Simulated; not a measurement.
```cif
data_tac
_symmetry_space_group_name_H-M 'Fm-3m'
_symmetry_Int_Tables_number 225
_cell_length_a 4.4396
_cell_length_b 4.4396
_cell_length_c 4.4396
_cell_angle_alpha 90.000
_cell_angle_beta 90.000
_cell_angle_gamma 90.000
_cell_volume 87.50
loop_
_atom_site_label
_atom_site_type_symbol
_atom_site_symmetry_multiplicity
_atom_site_Wyckoff_symbol
_atom_site_fract_x
_atom_site_fract_y
_atom_site_fract_z
_atom_site_occupancy
Ta1 Ta 4 a 0.00000 0.00000 0.00000 1
C1 C 4 b 0.50000 0.00000 0.00000 1
_calc_subject 'Lattice dynamics of TaC (Fm-3m)'
_calc_method 'DFT PBEsol, scalar-relativistic, plane waves, PAW'
_calc_program 'unnamed code'
_calc_settings_of_one_run 'cutoff 420 eV, 16×16×16 k-mesh, 4×4×4 q-mesh, Methfessel-Paxton occupations, smearing width 0.15 eV'
_calc_cost '4 runs, 3.9 min in all on 4 threads of Arm Neoverse V2, shared host (the runs of this entry)'
_calc_notes 'The database entry behind the starting cell differs from later determinations by our own check (0.1 to 0.3 % short, probably kX units). With no gap, or one that is small against the smearing, the frequencies hang on the k mesh and the smearing, most of all near Kohn anomalies. The phonon runs are without spin polarisation, although the cell has an odd electron count. Spin-orbit coupling is left out, which can matter for the heavy elements here. These are harmonic frequencies at zero temperature: anharmonic shifts, linewidths and thermal expansion are left out.'
_calc_space_group_after_relaxation_within_0p01_a 'Fm-3m'
_calc_volume_per_atom '10.9 Å³'
_calc_electronic_character 'no gap on this mesh'
_calc_highest_optical_mode_at_the_zone_centre_no_lo_to_term '565 cm⁻¹'
_calc_lowest_optical_zone_centre_mode '565 cm⁻¹'
_calc_lowest_mode_on_the_q_mesh_acoustic_modes_at_gamma_apart '98.6 cm⁻¹'
_calc_highest_frequency_on_the_path_or_at_a_solved_wavevector '697 cm⁻¹'
_calc_zero_point_energy_per_atom '71.3 meV'
_calc_heat_capacity_at_300_k '18.2 J/(mol atoms K)'
_calc_vibrational_entropy_at_300_k '20.4 J/(mol atoms K)'
_calc_debye_temperature_second_moment '843 K'
_calc_imaginary_modes_on_the_4x4x4_q_mesh 'none'
```

[Logs are printed without paths, hosts, clocks, repeated set-up lines and the standing remarks that a program may print on its own settings, such as how far it seeks lower states.]

[Hosts, paths, dates, database ids (printed as entryN), source tags and the programs' standing remarks are cut or masked in the printed files.]
